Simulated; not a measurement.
# BP (F-43m) under biaxial strain in the (001) plane

Wanted: the shifts of the zone-centre modes of BP (F-43m) with strain.

Program: an electronic-structure code. Level of theory: DFT LDA, scalar-relativistic, plane waves, PAW; PAW set soft_1. Results are calculated unless marked as measured.

### Step 1. Set-up

The structure is cubic, space group F-43m (No. 216). Conventional cell: a = 4.538 Å, b = 4.538 Å, c = 4.538 Å, α = 90.00°, β = 90.00°, γ = 90.00°. Nearest to B lie 4 P at 1.97 Å. P has 4 B at 1.97 Å nearest. Farther neighbours are not listed.

### Step 2. Bringing the structure to rest

The cell and atoms are relaxed, since residual forces and stress would shift the frequencies.

input.yaml

```yaml
crystal:
  lattice:
    - [0.0, 2.269, 2.269]
    - [2.269, 0.0, 2.269]
    - [2.269, 2.269, 0.0]
  atoms:
    - { symbol: B, position: [0.0, 0.0, 0.0] }
    - { symbol: P, position: [0.75, 0.75, 0.75] }
kpoints:
  mp_grid: { grid: [10, 10, 10] }
hamiltonian:
  xc: lda
  pseudopotentials: { kind: paw, paw: { folder: soft_1 }, xc_functional: pbe }
scf:
  occupations: { method: gaussian, width: 0.02 }
output:
  forces: true
  stress: true
  eigenvalues: true
relax:
  adjacent_minimum: "off"
  f_tol: 0.005
  max_steps: 80
  cell: { stress_tol: 0.05 }
```

Command:

```sh
$ dft run input.yaml --threads 4 --pin off --max-ram 10240MiB --backend cpu --events-out ev --progress --plain --runs-dir out
```

Numbers of over 12 decimals in the logs are rounded to 6 here.

Output:

```text
Engine: dft, aarch64-unknown-linux-gnu
Pseudopotentials: kind: paw
Pseudopotential: B, paw, valence charge 3, recommended cutoff 420 eV (normal), soft_1/B.paw
Pseudopotential: P, paw, valence charge 5, recommended cutoff 420 eV (normal), soft_1/P.paw
Functional definition: SPW92
  exchange = slater_x
  correlation = pw_c
Crystal: 2 atoms, lattice volume = 23.363 Å³
Basis set: ecut = 420 eV, 459 PW (Γ)
Bands: 8, of which v1, the nominal top of the filled ones, is band 4 counted from 1 (3 counted from 0)
Symmetry: 24 space group operations
Space group: F-43m (ITA 216), of the structure as read, at distance tolerance 2.9e-5 Å
k-points: 47 of 1000 (time reversal used)
Non-local potential: B, projectors of the file, l = 0: 2, l = 1: 2, l = 2: 1
Non-local potential: P, projectors of the file, l = 0: 2, l = 1: 2, l = 2: 1
PAW form: soft (Blöchl's): semilocal exchange-correlation on the pseudo side does not see the compensation charge
PAW frozen core: B, regenerated for the run's functional, and the local potential with it (the file was generated under x = pbe(κ = 0.804, μ = 0.219515), c = pbe(β = 0.066725))
PAW frozen core: P, regenerated for the run's functional, and the local potential with it (the file was generated under x = pbe(κ = 0.804, μ = 0.219515), c = pbe(β = 0.066725))
PAW one-centre angular grid: B, 110 points (default); XC on 64 Gauss nodes
PAW one-centre angular grid: P, 110 points (default); XC on 64 Gauss nodes
Initial density: superposition of atomic densities (chi_scale 0.1, normalization cell, long waves kept (reshape's long-wave potential 0.00 eV rms))
Initial wavefunctions: pseudopotential atomic-orbital guess
Functional: x = slater, c = lda
SCF iter   1: F=—  HF=-877.401919 eV  |F-HF|=—  |Δ(HF+E_count)|=         —  Δρ=9.12e-2  dr2=2.19e0  ethr=3.10e-3  ⟨swp⟩=6.3  Hψ=3578  notcnv=0
preconditioner: auto → none  [insulator: Δε(μ)=1.983 eV  Ē_g=12.873 eV  σ=0.020 eV  W_gap=1.00  n_scr=0 (ndim 8)  ℏωp=21.7 eV  f_vac=0.000  D(μ)=0.00/eV (n_scr^D=0)  ε∞_Penn≈3.8]
SCF iter   2: F=—  HF=-876.680554 eV  |F-HF|=—  |Δ(HF+E_count)|=   7.21e-1  Δρ=2.93e-2  dr2=1.56e-1  ethr=3.10e-3  ⟨swp⟩=2.9  Hψ=1155  notcnv=0
SCF iter   3: F=—  HF=-876.630547 eV  |F-HF|=—  |Δ(HF+E_count)|=   5.00e-2  Δρ=1.12e-2  dr2=1.87e-2  ethr=1.95e-3  ⟨swp⟩=3.0  Hψ=752  notcnv=0
SCF iter   4: F=—  HF=-876.625106 eV  |F-HF|=—  |Δ(HF+E_count)|=   5.44e-3  Δρ=1.56e-3  dr2=2.72e-4  ethr=2.34e-4  ⟨swp⟩=3.0  Hψ=753  notcnv=0
SCF iter   5: F=—  HF=-876.625050 eV  |F-HF|=—  |Δ(HF+E_count)|=   5.59e-5  Δρ=6.20e-5  dr2=3.26e-7  ethr=3.40e-6  ⟨swp⟩=2.9  Hψ=608  notcnv=0
SCF iter   6: F=—  HF=-876.625050 eV  |F-HF|=—  |Δ(HF+E_count)|=   3.45e-7  Δρ=1.24e-5  dr2=1.66e-8  ethr=1.25e-9  ⟨swp⟩=7.0  Hψ=2233  notcnv=0
SCF iter   7: F=-876.625050 eV  HF=-876.625050 eV  |F-HF|=5.93e-11  |Δ(HF+E_count)|=   3.02e-9  Δρ=6.40e-7  dr2=1.02e-10  ethr=2.07e-10  ⟨swp⟩=2.2  Hψ=1242  notcnv=0
SCF 1 converged in 7 iterations: F = -876.625050 eV  dr2 = 1.02e-10
  greatest PAW one-centre occupation: 0.761 electrons in one spin orbital (limit 2), on the P atom at site 1 (counted from 0), in its partial waves of l = 0
relax step   1: F+E_penalty+E_count = -876.62505011 eV  Δ(F+E_penalty+E_count) = +0.000e0 eV  max|allowed force component| = 3.238e-16 eV/Å  Δτ_max = 0.0000 Å  P = -5.214 GPa  Ω = 23.363 Å³  (7 SCF iters, dr2 threshold 1.00e-7 eV, accepted)
Crystal: 2 atoms, lattice volume = 22.958 Å³
Initial density: handed on by an earlier stage of this run
Initial wavefunctions: those handed on with the density
iter 1 solved again at ethr=4.10e-5 eV; its pass at ethr=3.10e-3 eV (dr2=3.28e-3 eV) is discarded
SCF iter   1: F=—  HF=-876.636141 eV  |F-HF|=—  |Δ(HF+E_count)|=         —  Δρ=3.26e-3  dr2=3.27e-3  ethr=4.10e-5  ⟨swp⟩=2.0  Hψ=3748  notcnv=0
preconditioner: auto → none  [insulator: Δε(μ)=1.194 eV  Ē_g=12.836 eV  σ=0.020 eV  W_gap=1.00  n_scr=0 (ndim 8)  ℏωp=21.9 eV  f_vac=0.000  D(μ)=0.00/eV (n_scr^D=0)  ε∞_Penn≈3.9]
SCF iter   2: F=—  HF=-876.635013 eV  |F-HF|=—  |Δ(HF+E_count)|=   1.13e-3  Δρ=7.51e-4  dr2=1.54e-4  ethr=4.09e-5  ⟨swp⟩=3.1  Hψ=745  notcnv=0
SCF iter   3: F=—  HF=-876.634955 eV  |F-HF|=—  |Δ(HF+E_count)|=   5.73e-5  Δρ=2.35e-4  dr2=1.44e-5  ethr=1.93e-6  ⟨swp⟩=2.1  Hψ=567  notcnv=0
SCF iter   4: F=—  HF=-876.634950 eV  |F-HF|=—  |Δ(HF+E_count)|=   5.34e-6  Δρ=4.11e-5  dr2=2.07e-7  ethr=1.80e-7  ⟨swp⟩=2.0  Hψ=564  notcnv=0
SCF iter   5: F=-876.634950 eV  HF=-876.634950 eV  |F-HF|=1.84e-11  |Δ(HF+E_count)|=   4.06e-8  Δρ=1.41e-6  dr2=1.84e-10  ethr=2.50e-9  ⟨swp⟩=5.6  Hψ=1954  notcnv=0
SCF 2 converged in 5 iterations: F = -876.634950 eV  dr2 = 1.84e-10
  greatest PAW one-centre occupation: 0.762 electrons in one spin orbital (limit 2), on the P atom at site 1 (counted from 0), in its partial waves of l = 0
relax step   2: F+E_penalty+E_count = -876.63494984 eV  Δ(F+E_penalty+E_count) = -9.900e-3 eV  max|allowed force component| = 1.249e-16 eV/Å  Δτ_max = 0.0000 Å  P = -2.378 GPa  Ω = 22.958 Å³  energy of the carried Pulay correction = +2.401e-4 eV  (5 SCF iters, dr2 threshold 2.00e-7 eV, accepted)
Crystal: 2 atoms, lattice volume = 22.628 Å³
iter 1 solved again at ethr=2.84e-5 eV; its pass at ethr=3.10e-3 eV (dr2=2.27e-3 eV) is discarded
SCF iter   1: F=—  HF=-876.638341 eV  |F-HF|=—  |Δ(HF+E_count)|=         —  Δρ=2.75e-3  dr2=2.27e-3  ethr=2.84e-5  ⟨swp⟩=2.0  Hψ=3729  notcnv=0
preconditioner: auto → none  [insulator: Δε(μ)=1.173 eV  Ē_g=12.945 eV  σ=0.020 eV  W_gap=1.00  n_scr=0 (ndim 8)  ℏωp=22.1 eV  f_vac=0.000  D(μ)=0.00/eV (n_scr^D=0)  ε∞_Penn≈3.9]
SCF iter   2: F=—  HF=-876.637552 eV  |F-HF|=—  |Δ(HF+E_count)|=   7.90e-4  Δρ=6.22e-4  dr2=1.04e-4  ethr=2.84e-5  ⟨swp⟩=2.9  Hψ=734  notcnv=0
SCF iter   3: F=—  HF=-876.637514 eV  |F-HF|=—  |Δ(HF+E_count)|=   3.77e-5  Δρ=1.94e-4  dr2=9.56e-6  ethr=1.29e-6  ⟨swp⟩=2.0  Hψ=566  notcnv=0
SCF iter   4: F=-876.637510 eV  HF=-876.637510 eV  |F-HF|=3.47e-8  |Δ(HF+E_count)|=   3.54e-6  Δρ=3.44e-5  dr2=1.41e-7  ethr=2.50e-9  ⟨swp⟩=5.1  Hψ=2311  notcnv=0
SCF 3 converged in 4 iterations: F = -876.637510 eV  dr2 = 1.41e-7
  greatest PAW one-centre occupation: 0.763 electrons in one spin orbital (limit 2), on the P atom at site 1 (counted from 0), in its partial waves of l = 0
relax step   3: F+E_penalty+E_count = -876.63751043 eV  Δ(F+E_penalty+E_count) = -2.561e-3 eV  max|allowed force component| = 8.789e-17 eV/Å  Δτ_max = 0.0000 Å  P = +0.109 GPa  Ω = 22.628 Å³  energy of the carried Pulay correction = +4.381e-4 eV  (4 SCF iters, dr2 threshold 2.00e-7 eV, accepted)
[...]
relax step   4: F+E_penalty+E_count = -876.63750676 eV  Δ(F+E_penalty+E_count) = +3.673e-6 eV  max|allowed force component| = 6.939e-17 eV/Å  Δτ_max = 0.0000 Å  P = +0.001 GPa  Ω = 22.642 Å³  energy of the carried Pulay correction = +4.298e-4 eV  (3 SCF iters, dr2 threshold 2.95e-8 eV, accepted)
Initial wavefunctions: pseudopotential atomic-orbital guess (no wavefunctions were taken with the density)
iter 1 solved again at ethr=1.74e-6 eV; its pass at ethr=3.10e-3 eV (dr2=1.39e-4 eV) is discarded
SCF iter   1: F=—  HF=-876.637129 eV  |F-HF|=—  |Δ(HF+E_count)|=         —  Δρ=5.27e-5  dr2=8.27e-8  ethr=1.74e-6  ⟨swp⟩=2.4  Hψ=4622  notcnv=0
eigensolver tolerance schedule: the retry pair's looser diagonalisation over-reported the residual by 1684.27 of it (diagonalisation noise at 17.86 of the residual, at the tolerance the schedule requests for it); recorded, not acted on — ethr = c·dr2/N_el stays at c = 1.0e-1
preconditioner: auto → none  [insulator: Δε(μ)=1.150 eV  Ē_g=12.936 eV  σ=0.020 eV  W_gap=1.00  n_scr=0 (ndim 8)  ℏωp=22.1 eV  f_vac=0.000  D(μ)=0.00/eV (n_scr^D=0)  ε∞_Penn≈3.9]
SCF iter   2: F=—  HF=-876.637130 eV  |F-HF|=—  |Δ(HF+E_count)|=   7.90e-7  Δρ=2.62e-5  dr2=1.69e-8  ethr=1.03e-9  ⟨swp⟩=2.8  Hψ=621  notcnv=0
SCF iter   3: F=—  HF=-876.637130 eV  |F-HF|=—  |Δ(HF+E_count)|=   3.41e-8  Δρ=2.38e-6  dr2=2.66e-10  ethr=2.11e-10  ⟨swp⟩=1.9  Hψ=503  notcnv=0
SCF iter   4: F=—  HF=-876.637130 eV  |F-HF|=—  |Δ(HF+E_count)|=  2.61e-10  Δρ=4.61e-7  dr2=3.12e-11  ethr=1.00e-12  ⟨swp⟩=7.5  Hψ=2106  notcnv=0
SCF iter   5: F=-876.637130 eV  HF=-876.637130 eV  |F-HF|=2.27e-13  |Δ(HF+E_count)|=  5.57e-12  Δρ=1.06e-7  dr2=1.14e-12  ethr=1.00e-12  ⟨swp⟩=5.8  Hψ=1371  notcnv=0
SCF 5 converged in 5 iterations: F = -876.637130 eV  dr2 = 1.14e-12
relax step   5: F+E_penalty+E_count = -876.63713030 eV  Δ(F+E_penalty+E_count) = +3.765e-4 eV  max|allowed force component| = 9.714e-17 eV/Å  Δτ_max = 0.0000 Å  P = -0.026 GPa  Ω = 22.642 Å³  stress off target by 2.55e-2 GPa  SCF on the basis re-selected at this cell (its energy is not comparable with the rows above)  (5 SCF iters)
basis re-selected at this cell: Δ(F+E_penalty+E_count) = +3.765e-4 eV, ΔP = -0.027 GPa vs the last step (what re-selecting the basis moved, of the pressure what is left beyond the Pulay correction that the steps carried, after the strain that the cell walked since its last selection, with what the two solves' SCF thresholds leave and, on support functions, any second-order correction that the steps lacked; it is no m [...]
SCF converged after 5 iterations
Free energy (F): -876.637130 eV
Harris-Foulkes:  -876.637130 eV  (|F-HF|=2.27e-13)
Internal energy: -876.637130 eV  (E = F + TS)
E sigma→0 (E₀):  -876.637130 eV
Fermi energy:    10.038576 eV
--- Per-component energies (eV) ---
  E_band       = 23.045356
  E_kinetic    = 122.410788
  E_local      = -61.177035  (includes V_loc(G=0)·N_el)
  E_nonlocal   = 41.765026
  E_hartree    = 16.689529
  E_xc         = -106.570328
  E_vxc        = -102.018175  (∫ρ·V_xc dr)
  E_paw        = -601.427641  (= ΣΔE_a)
  E_vpaw       = -11.314315  (= ΣTr[D̂ρ^β])
  E_aug_tail   = 0.000009  (compensation charges beyond the density's cutoff)
  E_ewald      = -288.490665
  E_core_change = 0.163186  (= ΣΔE_core)
  E_smearing   = -0.000000  (= −TS)
  E_closure    = 0.000000  (closes the sum)
  Σ components = -876.637130   (vs F -876.637130, Δ=0.00e0)
--- Forces (eV/Å), atoms counted from 1 ---
  atom   1  B     -0.00000000    -0.00000000     0.00000000
  atom   2  P      0.00000000     0.00000000     0.00000000
  max |Σ_I F_I| component: 1.62e-16 eV/Å
--- Stress (GPa, compression-positive) ---
       -0.025509      -0.000000      -0.000000
       -0.000000      -0.025509       0.000000
       -0.000000       0.000000      -0.025509
  P = ⅓ Tr σ = -0.0255 GPa (-0.255 kbar)
--- Band table (eV; the first three rows and the last of 47) ---
  k-point 0: bands = ["-6.2095", "9.4637", "9.4637", "9.4637", "12.8891", "12.8891", "12.8891", "17.2871"]
  k-point 1: bands = ["-6.0250", "8.1507", "9.1628", "9.1628", "13.3048", "13.3048", "13.3419", "17.7647"]
  k-point 2: bands = ["-5.4780", "5.7737", "8.5939", "8.5939", "13.5914", "14.0282", "14.0282", "18.7873"]
  k-point 46: bands = ["-0.9458", "1.3224", "3.7537", "3.9121", "14.0019", "14.8545", "17.8330", "18.2268"]
--- Relaxed structure (4 steps of the walk, 4 accepted, 1 SCFs on fresh bases) ---
  F+E_penalty+E_count = -876.63713030 eV   max|allowed force component| = 9.714e-17 eV/Å   (the final SCF, on the basis selected at the relaxed cell)
  cell:  # Å, volume = 22.6422 Å³
    - [0, 2.245411, 2.245411]
    - [2.245411, 0, 2.245411]
    - [2.245411, 2.245411, 0]
  atoms:
    - { symbol: B, position: [0, 0, 0] }
    - { symbol: P, position: [0.75, 0.75, 0.75] }
```

Wall time 3.3 s (4 threads of Arm Neoverse N1, shared host); peak memory 0.28 GiB; 12 s of CPU time.

Step by step:

```csv
step,energy less that of the first step (eV),largest force component (eV/Å),pressure (GPa),volume (Å³)
1,0.0000,0.0000,-5.21,23.36
2,-0.0099,0.0000,-2.38,22.96
3,-0.0125,0.0000,0.11,22.63
4,-0.0125,0.0000,0.00,22.64
5*,-0.0121,0.0000,-0.03,22.64
```

Relaxation steps marked * repeat the geometry before them on a plane-wave basis chosen anew for their cell, so energy and pressure can jump there.

Forces are held to the 24 operations that the run works with; a distortion that breaks them can't arise in this run.

```csv
"conventional cell, symmetrised",before,after,change
a (Å),4.538,4.491,-1.0 %
b (Å),4.538,4.491,-1.0 %
c (Å),4.538,4.491,-1.0 %
volume (Å³/atom),11.68,11.32,-3.1 %
```

The relaxed structure:

```xyz
2
Lattice="0.0000 2.2454 2.2454 2.2454 0.0000 2.2454 2.2454 2.2454 0.0000" Properties=species:S:1:pos:R:3 pbc="T T T"
B     0.0000    0.0000    0.0000
P     3.3681    3.3681    3.3681
```

Numbers from this step:

```yaml
pressure: -0.02551 GPa
gap_on_the_k_mesh: 1.150 eV
volume_per_atom: 11.32 Å³
```

In this step the volume went from 11.68 to 11.32 Å³/atom.

### Step 3. Tight relaxation

Phonons need small forces and stress, so the relaxation is finished with tight tolerances on 12×12×12 k points.

input.yaml

```yaml
crystal:
  lattice:
    - [0.0, 2.2454114928, 2.2454114928]
    - [2.2454114928, 0.0, 2.2454114928]
    - [2.2454114928, 2.2454114928, 0.0]
  atoms:
    - { symbol: B, position: [0.0, 0.0, 0.0] }
    - { symbol: P, position: [0.75, 0.75, 0.75] }
kpoints:
  mp_grid: { grid: [12, 12, 12] }
hamiltonian:
  xc: lda
  pseudopotentials: { kind: paw, paw: { folder: soft_1 }, xc_functional: pbe }
scf:
  occupations: { method: fixed }
output:
  forces: true
  stress: true
  eigenvalues: true
  write_density: true
  write_potential: true
  elf: true
  volumetric_format: npy
relax:
  adjacent_minimum: "off"
  f_tol: 0.001
  max_steps: 60
  cell: { stress_tol: 0.01 }
```

Output:

```text
[...]
Crystal: 2 atoms, lattice volume = 22.642 Å³
Basis set: ecut = 420 eV, 459 PW (Γ)
Bands: 8, of which v1, the nominal top of the filled ones, is band 4 counted from 1 (3 counted from 0)
Symmetry: 24 space group operations
[...]
k-points: 72 of 1728 (time reversal used)
[...]
0.000000       0.000000       0.000064
  P = ⅓ Tr σ = 0.0001 GPa (0.001 kbar)
--- Band table (eV; the first three rows and the last of 72) ---
[...]
--- Relaxed structure (3 steps of the walk, 3 accepted, 1 SCFs on fresh bases) ---
[...]
cell:  # Å, volume = 22.6385 Å³
    - [0, 2.245291, 2.245291]
    - [2.245291, 0, 2.245291]
    - [2.245291, 2.245291, 0]
  atoms:
    - { symbol: B, position: [0, 0, 0] }
    - { symbol: P, position: [0.75, 0.75, 0.75] }
[key lines of the parts left out:]
SCF converged after 5 iterations
Free energy (F): -876.637424 eV
Fermi energy:    9.465796 eV
```

The job ended after 3.5 s (4 threads; peak memory 0.29 GiB).

Little changed from the start: no atom moved by 0.005 Å and no cell edge by 0.1 %.

This step gave:

| Property | Result |
| --- | --- |
| pressure | 6.44e-5 GPa |
| gap on the k-mesh | 1.144 eV |

Electrostatic potential energy in the ac plane of a cell with a along [110], b along [-110] and c along [001] of the cube at fractional y = 0.000, with atoms of B and P within 0.2 Å of it. With pseudopotentials it is smooth inside the atoms' cores, unlike the true potential.

Values in eV, 7 rows by 16 columns, each cell a mean:
```
-24  -8   8  11  11  10   1 -20 -24  -8   8  11  11  10   1 -20
  8  10  12  13  13  12  11   9   8  10  12  13  13  12  11   9
 11  12  12  12  12  12  12  12  11  12  12  12  12  12  12  12
 12  11   8   4   3   6  10  12  12  11   8   4   3   6  10  12
 11   7 -12 -34 -36 -24   1  10  11   7 -12 -34 -36 -24   1  10
  3   3 -17 -39 -40 -30  -2   4   3   3 -17 -39 -40 -30  -2   4
-30 -15   2  -4  -6   1  -4 -27 -30 -15   2  -4  -6   1  -4 -27
```
Columns run along a (6.4 Å; values clipped at the 3rd and 97th percentile), rows up along c (4.5 Å), edges of the conventional cell, whose origin can differ from the input's. Atoms in or near the plane, at fractional coordinates: B at (0.50, 0.00), B at (0.00, 0.00), P at (0.75, 0.25), P at (0.25, 0.25).

ELF in the ac plane of a cell with a along [110], b along [-110] and c along [001] of the cube at fractional y = 0.000, with atoms of B and P within 0.2 Å of it. It is the smooth field of the valence electrons, not physical close to the nuclei.

Ten even steps from '0' (0.02) to '9' (0.93), each cell a mean:
```
135423541135423541
553100245553100245
541000135541000135
210000012210000012
000010000000010000
001343200001343200
013676520013676520
135433542135433542
467200575467200575
689613897689613897
489967996489967996
048867871048867871
```
Columns run along a (6.4 Å), rows up along c (4.5 Å), edges of the conventional cell, whose origin can differ from the input's. Atoms in or near the plane, at fractional coordinates: B at (0.50, 0.00), B at (0.00, 0.00), P at (0.75, 0.25), P at (0.25, 0.25).

Valence density in the ac plane of a cell with a along [110], b along [-110] and c along [001] of the cube at fractional y = 0.000, with atoms of B and P within 0.2 Å of it. It is the smooth field of the valence electrons, not physical close to the nuclei.

Values in e/Å³, 7 rows by 16 columns, each cell a mean:
```
0.62 0.51 0.28 0.16 0.14 0.22 0.41 0.60 0.62 0.51 0.28 0.16 0.14 0.22 0.41 0.60
0.32 0.22 0.11 0.06 0.05 0.08 0.17 0.29 0.32 0.22 0.11 0.06 0.05 0.08 0.17 0.29
0.10 0.09 0.08 0.09 0.09 0.09 0.09 0.10 0.10 0.09 0.08 0.09 0.09 0.09 0.09 0.10
0.06 0.10 0.21 0.35 0.39 0.27 0.14 0.07 0.06 0.10 0.21 0.35 0.39 0.27 0.14 0.07
0.15 0.27 0.50 0.49 0.44 0.53 0.37 0.18 0.15 0.27 0.50 0.49 0.44 0.53 0.37 0.18
0.47 0.63 0.84 0.50 0.34 0.77 0.74 0.51 0.47 0.63 0.84 0.50 0.34 0.77 0.74 0.51
0.62 0.80 0.71 0.58 0.54 0.65 0.78 0.73 0.62 0.80 0.71 0.58 0.54 0.65 0.78 0.73
```
Columns run along a (6.4 Å), rows up along c (4.5 Å), edges of the conventional cell, whose origin can differ from the input's. Atoms in or near the plane, at fractional coordinates: B at (0.50, 0.00), B at (0.00, 0.00), P at (0.75, 0.25), P at (0.25, 0.25).

The forces vanish by symmetry and the pressure is 0.000 GPa, within the tolerances set. The cell now holds 11.32 Å³/atom.

[end of part 1 of 3]

[Logs are printed without paths, hosts, clocks, repeated set-up lines and the standing remarks that a program may print on its own settings, such as how far it seeks lower states.]

[Hosts, paths, dates, database ids (printed as entryN), source tags and the programs' standing remarks are cut or masked in the printed files.]
